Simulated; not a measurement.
## As_F (−2) in a 32-atom cell of ScF3 (Pm-3m)

How does the lattice of ScF3 (Pm-3m) respond to As_F at charge −2, and which states lie at the filling edge? The model is a cell of 32 host atoms with 1 F taken out and 1 As put in.

Calculated with an electronic-structure code; plane-wave PAW DFT, PBEsol; relaxation of all atoms of a supercell at fixed charge in a uniform background; PAW set soft_1.

In doubt: warnings of the run leave room for a lower electronic state (step 2), so energies may not be the lowest and differences between runs may mislead.

**1. The structure**

The cell holds 32 atoms: 8 Sc, 23 F and 1 As. Its edges and angles: a = 8.042 Å, b = 8.042 Å, c = 8.042 Å, α = 90.0°, β = 90.0°, γ = 90.0°. It derives from ScF3 (space group Pm-3m). Nearest the centre at fractional (0.500, 0.500, 0.250): As19 at 0.00 Å, Sc25 at 2.01 Å, Sc29 at 2.01 Å, F4 at 2.84 Å, F26 at 2.84 Å, F14 at 2.84 Å, F16 at 2.84 Å, F12 at 2.84 Å. The cell carries charge −2.

As a file:

```xyz
32
Lattice="5.6869 3.2833 4.6433 -5.6869 3.2833 4.6433 0.0000 -6.5666 4.6433" Properties=species:S:1:pos:R:3 pbc="T T T"
Sc    0.0000    0.0000    0.0000
F     1.4217   -2.4625    3.4824
F    -2.8434    0.0000    3.4824
F     1.4217    2.4625    3.4824
Sc    0.0000   -3.2833    2.3216
F     1.4217   -5.7458    5.8041
F    -2.8434   -3.2833    5.8041
F     1.4217   -0.8208    5.8041
Sc   -2.8434    1.6417    2.3216
F    -1.4217   -0.8208    5.8041
F    -5.6869    1.6417    5.8041
F    -1.4217    4.1041    5.8041
Sc   -2.8434   -1.6417    4.6433
F    -1.4217   -4.1041    8.1257
F    -5.6869   -1.6417    8.1257
F    -1.4217    0.8208    8.1257
Sc    2.8434    1.6417    2.3216
F     4.2651   -0.8208    5.8041
As    0.0000    1.6417    5.8041
F     4.2651    4.1041    5.8041
Sc    2.8434   -1.6417    4.6433
F     4.2651   -4.1041    8.1257
F     0.0000   -1.6417    8.1257
F     4.2651    0.8208    8.1257
Sc    0.0000    3.2833    4.6433
F     1.4217    0.8208    8.1257
F    -2.8434    3.2833    8.1257
F     1.4217    5.7458    8.1257
Sc    0.0000    0.0000    6.9649
F     1.4217   -2.4625   10.4473
F    -2.8434    0.0000   10.4473
F     1.4217    2.4625   10.4473
```

Screening for the image-charge correction: ε∞ = 2.25, ε0 = 8.27, computed on the host (DFPT, PBEsol).

The cell's shortest repeat is 8.0 Å.

**2. Relaxing the atoms, PBEsol**

Random displacements of about 0.05 Å break the site symmetry at the start, so that the relaxation can reach a distorted minimum if there is one. Forces are taken at one point at (¼, ¼, ¼). The cell holds 2 electrons more than the neutral one, with a uniform background that keeps it neutral on the whole.

Contents of qm2.relax/input.yaml:

```yaml
crystal:
  lattice:
    - [2.84343146, 1.64165594, 2.32162698]
    - [-2.84343146, 1.64165594, 2.32162698]
    - [0.0, -3.28331182, 2.32162701]
  atoms:
    - { symbol: Sc, position: [0.0, 0.0, 0.0] }
    - { symbol: F, position: [0.5, 1.0e-06, 0.999999] }
    - { symbol: F, position: [1.0e-06, 0.999999, 0.5] }
    - { symbol: F, position: [0.999999, 0.5, 1.0e-06] }
  supercell: [2, 2, 2]
  defects: [{ substitution: { at: 18, symbol: As } }]
total_charge: -2
basis:
  ecutwfc: 420
  xc_grid: 2
hamiltonian:
  xc: pbesol
  pseudopotentials: { kind: paw, paw: { folder: soft_1 }, xc_functional: pbe }
kpoints:
  mp_grid: { grid: [1, 1, 1], shift: [0.25, 0.25, 0.25] }
scf:
  occupations: { method: fixed }
  max_iter: 80
output:
  forces: true
  charged_corrections:
    epsilon: 2.25
    static_epsilon: 8.27
    defect_position: [0.5, 0.5, 0.25]
relax:
  f_tol: 0.02
  max_steps: 60
  random_displacement: { amplitude: 0.05, seed: 7327 }
checkpoint:
  write: "../qm2.relax.run"
  compress: false
  write_wavefunctions: true
  write_every: 100000
```

Started as:

```sh
> dft run input.yaml --threads 4 --pin off --max-ram 17899MiB --backend cpu --events-out ev --progress --plain --runs-dir out
```

Numbers of over 12 decimals in the logs are rounded to 6 here.

The program printed:

```text
[... repeated set-up lines and file paths are left out, and long positions are rounded to six places ...]
Engine: dft, x86_64-unknown-linux-gnu
Pseudopotentials: kind: paw
Pseudopotential: Sc, paw, valence charge 11, recommended cutoff 420 eV (normal), soft_1/Sc.paw
Pseudopotential: F, paw, valence charge 7, recommended cutoff 420 eV (normal), soft_1/F.paw
Pseudopotential: As, paw, valence charge 15, recommended cutoff 420 eV (normal), soft_1/As.paw
Functional definition: PBEsol
  exchange = pbesol_x
  correlation = pbesol_c
Crystal: 32 atoms, lattice volume = 520.186 Å³
Basis set: ecut = 420 eV, 10131 PW (Γ), exchange–correlation on 108×108×108 points (8 copies of the dense FFT grid, shifted against one another)
Bands: 165, of which v1, the nominal top of the filled ones, is band 133 counted from 1 (132 counted from 0)
Symmetry: 1 space group operations
k-points: 1
Non-local potential: Sc, projectors of the file, l = 0: 3, l = 1: 2, l = 2: 3, l = 3: 1
Non-local potential: F, projectors of the file, l = 0: 2, l = 1: 2, l = 2: 1
Non-local potential: As, projectors of the file, l = 0: 2, l = 1: 2, l = 2: 3, l = 3: 1
PAW form: soft (Blöchl's): semilocal exchange-correlation on the pseudo side does not see the compensation charge
PAW frozen core: Sc, regenerated for the run's functional, and the local potential with it (the file was generated under x = pbe(κ = 0.804, μ = 0.219515), c = pbe(β = 0.066725))
PAW frozen core: F, regenerated for the run's functional, and the local potential with it (the file was generated under x = pbe(κ = 0.804, μ = 0.219515), c = pbe(β = 0.066725))
PAW frozen core: As, regenerated for the run's functional, and the local potential with it (the file was generated under x = pbe(κ = 0.804, μ = 0.219515), c = pbe(β = 0.066725))
PAW one-centre angular grid: Sc, 590 points (default); XC on 64 Gauss nodes
PAW one-centre angular grid: F, 110 points (default); XC on 64 Gauss nodes
PAW one-centre angular grid: As, 590 points (default); XC on 64 Gauss nodes
Initial density: superposition of atomic densities (chi_scale 0.1, normalization cell, long waves kept (reshape's long-wave potential 0.75 eV rms))
Initial wavefunctions: pseudopotential atomic-orbital guess
Functional: x = pbesol(κ = 0.804, μ = 0.123457), c = pbesol(β = 0.046)
SCF iter   1: F=—  HF=-40201.664905 eV  |F-HF|=—  |Δ(HF+E_count)|=         —  Δρ=2.11e-1  dr2=4.34e2  ethr=3.10e-3  ⟨swp⟩=4.0  Hψ=504  notcnv=0  defer=19
preconditioner: auto → Resta (q_TF=auto, 2.440 Å⁻¹)  ε∞=6.0  [insulator: Δε(μ)=0.474 eV  Ē_g=10.111 eV  n_scr=122 (ndim 8)  ℏωp=22.6 eV  f_vac=0.176  ε∞_Penn≈6.0]
SCF iter   2: F=—  HF=-40172.809750 eV  |F-HF|=—  |Δ(HF+E_count)|=    2.89e1  Δρ=1.24e-1  dr2=6.45e1  ethr=3.10e-3  ⟨swp⟩=4.0  Hψ=524  notcnv=0  defer=28
SCF iter   3: F=—  HF=-40156.947912 eV  |F-HF|=—  |Δ(HF+E_count)|=    1.59e1  Δρ=4.40e-2  dr2=1.53e1  ethr=3.10e-3  ⟨swp⟩=3.0  Hψ=390  notcnv=0  defer=27
SCF iter   4: F=—  HF=-40153.445609 eV  |F-HF|=—  |Δ(HF+E_count)|=    3.50e0  Δρ=2.42e-2  dr2=3.57e0  ethr=3.10e-3  ⟨swp⟩=3.0  Hψ=322  notcnv=0  defer=28
SCF iter   5: F=—  HF=-40152.791276 eV  |F-HF|=—  |Δ(HF+E_count)|=   6.54e-1  Δρ=1.09e-2  dr2=9.82e-1  ethr=1.34e-3  ⟨swp⟩=2.0  Hψ=278  notcnv=0  defer=30
SCF iter   6: F=—  HF=-40153.101008 eV  |F-HF|=—  |Δ(HF+E_count)|=   3.10e-1  Δρ=3.69e-2  dr2=1.91e1  ethr=3.69e-4  ⟨swp⟩=3.0  Hψ=217  notcnv=0  defer=28  recentre
SCF iter   7: F=—  HF=-40152.686057 eV  |F-HF|=—  |Δ(HF+E_count)|=   4.15e-1  Δρ=4.58e-3  dr2=3.17e-1  ethr=3.69e-4  ⟨swp⟩=2.0  Hψ=181  notcnv=0  defer=29
SCF iter   8: F=—  HF=-40152.687694 eV  |F-HF|=—  |Δ(HF+E_count)|=   1.64e-3  Δρ=3.15e-3  dr2=1.18e-1  ethr=1.19e-4  ⟨swp⟩=3.0  Hψ=229  notcnv=0  defer=30
SCF iter   9: F=—  HF=-40152.707062 eV  |F-HF|=—  |Δ(HF+E_count)|=   1.94e-2  Δρ=3.29e-3  dr2=1.64e-1  ethr=4.44e-5  ⟨swp⟩=2.0  Hψ=242  notcnv=0  defer=30
[...]
Fermi energy:    4.580020 eV
--- Per-component energies (eV) ---
  E_band       = -3236.752503
  E_kinetic    = 6299.348620
  E_local      = -27698.064015  (includes V_loc(G=0)·N_el)
  E_nonlocal   = 2742.838247
  E_hartree    = 10872.744384
  E_xc         = -2511.771771
  E_vxc        = -3186.724118  (∫ρ·V_xc dr)
  E_paw        = -14249.817724  (= ΣΔE_a)
  E_vpaw       = -3139.658564  (= ΣTr[D̂ρ^β])
  E_aug_tail   = 0.016764  (compensation charges beyond the density's cutoff)
  E_ewald      = -15617.316490
  E_core_change = 2.974813  (= ΣΔE_core)
  E_smearing   = -0.000000  (= −TS)
  E_closure    = -0.000000  (closes the sum)
  E_deformation_potential = -21.875799  (in the stress; not in F)
  Σ components = -40159.047172   (vs F -40159.047172, Δ=0.00e0)
--- Forces (eV/Å), atoms counted from 1 ---
  atom   1  Sc    -0.00007663     0.00096563     0.00083617
  atom   2  F     -0.00127485    -0.00098329    -0.00045042
  atom   3  F     -0.00183533     0.00117517    -0.00139762
  atom   4  F      0.00007403     0.00092180    -0.00054751
  atom   5  Sc    -0.00030178    -0.00008675     0.00012776
  atom   6  F     -0.00031113    -0.00061914    -0.00117007
  atom   7  F      0.00022882    -0.00036492     0.00018877
  atom   8  F      0.00085155    -0.00146387     0.00105781
  atom   9  Sc     0.00071896    -0.00063569     0.00037220
  atom  10  F     -0.00081681    -0.00188536     0.00130778
  atom  11  F      0.00016820    -0.00138385     0.00086360
  atom  12  F      0.00055178    -0.00056487     0.00085998
  atom  13  Sc     0.00084679     0.00036545     0.00041865
  atom  14  F     -0.00234770     0.00037527    -0.00119093
[...]
atom  28  F      0.00059854    -0.00121023    -0.00105272
  atom  29  Sc     0.00064855     0.00009355    -0.00057526
  atom  30  F      0.00050338     0.00055037     0.00019502
  atom  31  F     -0.00006277     0.00096440     0.00018382
  atom  32  F     -0.00099395    -0.00017805    -0.00022652
  max |Σ_I F_I| component: 1.37e-4 eV/Å
--- Charged-cell corrections in eV (Makov–Payne, q = -2.000 e, ε = 8.270) ---
  F (periodic)     = -40159.047172  (uncorrected; the corrections below are reported, never added to it)
  E_corr1          = +1.228556  (monopole, q²α_M/2εL)
  F Makov-Payne    = -40157.818616  (F + E_corr1; no measured alignment; for a localised charge, not one spread in a band: unchecked)
  no potential alignment in this run, which stands beside a crystal: run the host's input off dft write-host-input, and read the two finished runs by dft place-levels (neither reads a slab, a wire or a sheet, whose cell leaves a vacuum)
--- Band table (eV) ---
  k-point 0: bands = ["-46.2565", "-46.0193", "-45.9038", "-45.9035", [... 157 left out ...] "8.3274", "8.4251", "8.5970", "8.6756"]
--- Relaxed structure (23 steps of the walk, 21 accepted, 0 SCFs on fresh bases) ---
  F+E_penalty+E_count = -40159.04717200 eV   max|allowed force component| = 2.352e-3 eV/Å
  atoms:
    - { symbol: Sc, position: [-0.002907, -0.002231, -0.013526] }
    - { symbol: F, position: [0.254492, 0.008755, 0.499179] }
    - { symbol: F, position: [0.005037, 0.518607, 0.234790] }
    - { symbol: F, position: [0.503033, 0.233630, -0.041108] }
    - { symbol: Sc, position: [0.005668, 0.006304, 0.486456] }
    - { symbol: F, position: [0.245250, -0.009092, 0.987194] }
    - { symbol: F, position: [-0.025867, 0.495469, 0.739548] }
    - { symbol: F, position: [0.570499, 0.262060, 0.601876] }
    - { symbol: Sc, position: [-0.014680, 0.498036, -0.013418] }
    - { symbol: F, position: [0.261386, 0.571376, 0.601832] }
    - { symbol: F, position: [0.003144, 1.004293, 0.235007] }
    - { symbol: F, position: [0.486521, 0.739231, 0.033935] }
    - { symbol: Sc, position: [0.054568, 0.504368, 0.485147] }
    - { symbol: F, position: [0.232925, 0.502755, 0.958586] }
    - { symbol: F, position: [-0.001093, 0.999144, 0.737727] }
    - { symbol: F, position: [0.519653, 0.774020, 0.481094] }
    - { symbol: Sc, position: [0.497374, -0.013947, -0.013267] }
    - { symbol: F, position: [0.758519, 0.016155, 0.478891] }
    - { symbol: As, position: [0.362445, 0.363282, 0.306168] }
    - { symbol: F, position: [0.989328, 0.245877, -0.013272] }
    - { symbol: Sc, position: [0.503717, 0.055117, 0.485279] }
[...]
- { symbol: Sc, position: [0.478505, 0.479214, 0.026849] }
[...]
- { symbol: F, position: [0.518463, 1.005818, 0.234894] }
    - { symbol: F, position: [0.987342, 0.749891, -0.017382] }
    - { symbol: Sc, position: [0.526045, 0.526770, 0.531429] }
    - { symbol: F, position: [0.738488, 0.487994, 1.033949] }
    - { symbol: F, position: [0.494311, 0.974918, 0.739686] }
    - { symbol: F, position: [1.015497, 0.759160, 0.478337] }
[key lines of the parts left out:]
SCF converged after 6 iterations
Free energy (F): -40159.047172 eV
```

Wall time 33 s (4 threads of AMD EPYC 9R45, shared host); peak memory 0.89 GiB.

Step by step (22 of 23):

```
step  energy less that of the first step (eV)  largest force component (eV/Å)
   1                                   0.0000                          7.8626
   2                                  -2.6247                          1.1966
   3                                  -3.4237                          1.4055
   4                                  -3.9992                          1.0669
   5                                  -4.4901                          0.9274
   6                                  -4.9288                          0.7575
   7                                  -5.3627                          0.5526
   8                                  -5.7893                          0.5447
   9                                  -6.1093                          0.2580
  10                                  -6.2655                          0.1798
  11                                  -6.2927                          0.2280
  13                                  -6.2983                          0.3642
  14                                  -6.3177                          0.0649
  15                                  -6.3276                          0.0463
  16                                  -6.3295                          0.1190
  17                                  -6.3338                          0.0714
  18                                  -6.3419                          0.0338
  19                                  -6.3403                          0.0822
  20                                  -6.3434                          0.0143
  21                                  -6.3435                          0.0238
  22                                  -6.3436                          0.0332
  23                                  -6.3437                          0.0024
```

Relaxation steps 13, 19 were tried and not accepted.

The atoms that moved most (Å, from the sites as typed, ahead of the random displacement, the mean shift of all atoms taken out):

```
atom      dx      dy      dz  length
As19  -0.001  -1.272  -1.029   1.636
 F10  -0.337  -0.400   0.841   0.990
  F8   0.336  -0.400   0.840   0.990
Sc13   0.289   0.288   0.189   0.450
Sc21  -0.288   0.287   0.189   0.449
 F23   0.000   0.013   0.424   0.425
Sc29   0.000  -0.036   0.375   0.377
 F14  -0.109   0.222  -0.275   0.370
```

The relaxed structure:

```xyz
32
Lattice="5.6869 3.2833 4.6433 -5.6869 3.2833 4.6433 0.0000 -6.5666 4.6433" Properties=species:S:1:pos:R:3 pbc="T T T"
Sc   -0.0038    0.0720   -0.0867
F     1.3975   -2.4136    3.5401
F    -2.9206    0.1775    3.5216
F     1.5321    2.6886    3.2296
Sc   -0.0036   -3.1551    2.3143
F     1.4464   -5.7072    5.6803
F    -2.9648   -3.3145    5.6144
F     1.7540   -1.2187    6.6604
Sc   -2.9157    1.6751    2.1820
F    -1.7629   -1.2178    6.6612
F    -5.6934    1.7645    5.7690
F    -1.4371    3.8017    5.8490
Sc   -2.5579   -1.3506    4.8479
F    -1.5345   -3.8792    7.8669
F    -5.6882   -1.5675    8.0597
F    -1.4466    1.0884    8.2407
Sc    2.9078    1.6744    2.1831
F     4.2217   -0.6012    5.8206
As   -0.0048    0.3723    4.7913
F     4.2279    4.1427    5.6737
Sc    2.5511   -1.3518    4.8481
F     4.3346   -4.0328    7.9793
F    -0.0042   -1.6257    8.5663
F     4.2830    0.8675    8.1860
Sc   -0.0040    2.9682    4.5716
F     1.4383    1.0884    8.2391
F    -2.7715    3.4622    8.1683
F     1.3504    5.8180    7.9857
Sc   -0.0041   -0.0330    7.3560
F     1.4245   -2.7626   10.4958
F    -2.7331   -0.0333   10.2566
F     1.4578    2.6857   10.4612
```

The largest force component ends at 0.0024 eV/Å, within the tolerance of 0.02 eV/Å. The energy fell by 6.34 eV, counted from the randomly displaced start.

Neighbours of As19 at the end:

```
atom  distance (Å)
Sc29         2.597
Sc25         2.605
 F10         3.019
  F8         3.020
Sc13         3.081
Sc21         3.084
  F3         3.186
 F14         3.187
  F4         3.188
 F27         3.189
```

**3. A series in cutoff**

Contents of qm2.e250/input.yaml:

```yaml
crystal:
  checkpoint: "../qm2.relax.run"
  host: checkpoint
total_charge: -2
basis:
  ecutwfc: 250
  xc_grid: 2
hamiltonian:
  xc: pbesol
  pseudopotentials: { kind: paw, paw: { folder: soft_1 }, xc_functional: pbe }
kpoints:
  mp_grid: { grid: [1, 1, 1], shift: [0.25, 0.25, 0.25] }
scf:
  occupations: { method: fixed }
  max_iter: 80
output:
  forces: true
  charged_corrections:
    epsilon: 2.25
    static_epsilon: 8.27
    defect_position: [0.5, 0.5, 0.25]
  eigenvalues: true
checkpoint:
  write: "../qm2.e250.run"
  compress: false
  write_wavefunctions: false
  write_every: 100000
```

Single points on the same structure, on AMD EPYC 9R45, shared host:

```
    setting  threads  energy less the last (eV)  largest force (eV/Å)  SCF cycles   time  peak memory (GiB)
ecutwfc 250        4                    48.0506                 0.474          16  1.6 s               0.62
ecutwfc 300        4                    10.6818                 0.062          16  1.9 s               0.68
ecutwfc 350        4                     1.8358                 0.006          16  2.2 s               0.74
ecutwfc 420        4                     0.0935                 0.002          16  2.7 s               0.85
ecutwfc 500        4                     0.0282                 0.003          16  3.3 s                1.0
ecutwfc 600        4                     0.0099                 0.003          16  4.3 s                1.2
ecutwfc 750        4                     0.0000                 0.003          16  5.3 s                1.5
```

**4. Summary of results**

```yaml
charge: −2
total_moment: none, the run has no spin polarisation
energy_gained_in_the_first_finished_relaxation_of_this_state_as_set_up: 6.34 eV, from the randomly displaced start
largest_displacement_from_the_ideal_sites: 1.64 Å
neighbours_of_as19: Sc 2.60, Sc 2.61, F 3.02, F 3.02, Sc 3.08, Sc 3.08 Å
move_of_as19_off_its_site: 1.64 Å
```

In words: At charge −2 the cell relaxes by 6.34 eV from its start (a figure that depends in part on that start) in its first finished relaxation; after the last one (PBEsol) atoms stand up to 1.64 Å from the ideal sites. The energy fell by 6.344 eV from the randomly displaced start; against the sites as typed, As19 ends farthest off, by 1.64 Å, once the mean shift is taken out. As19 ends 1.62 Å from where it was put, so the defect's name tells the start alone. Atoms in the farther half of the cell moved by 0.12 Å (median): the host may distort by itself, the coarse k-points may move its atoms, or the cell is too small for the defect's strain, so these moves and energies may not be those of an isolated defect. The character of the states at the filling edge was not obtained, because no run with that analysis finished for this charge. What this leaves open: one k-point off the zone centre stands for the whole zone; the images are only 8.0 Å apart; PBEsol makes the gap too small and tends to spread out bound carriers.

[Logs are printed without paths, hosts, clocks, repeated set-up lines and the standing remarks that a program may print on its own settings, such as how far it seeks lower states.]

[Hosts, paths, dates, database ids (printed as entryN), source tags and the programs' standing remarks are cut or masked in the printed files.]

[A defect's name tells the site on which it was built; relaxed atoms can leave that site.]

[For some hosts the program warned that the k-mesh of the response run may be too coarse for force constants and the static dielectric constant; such warnings are not shown here.]
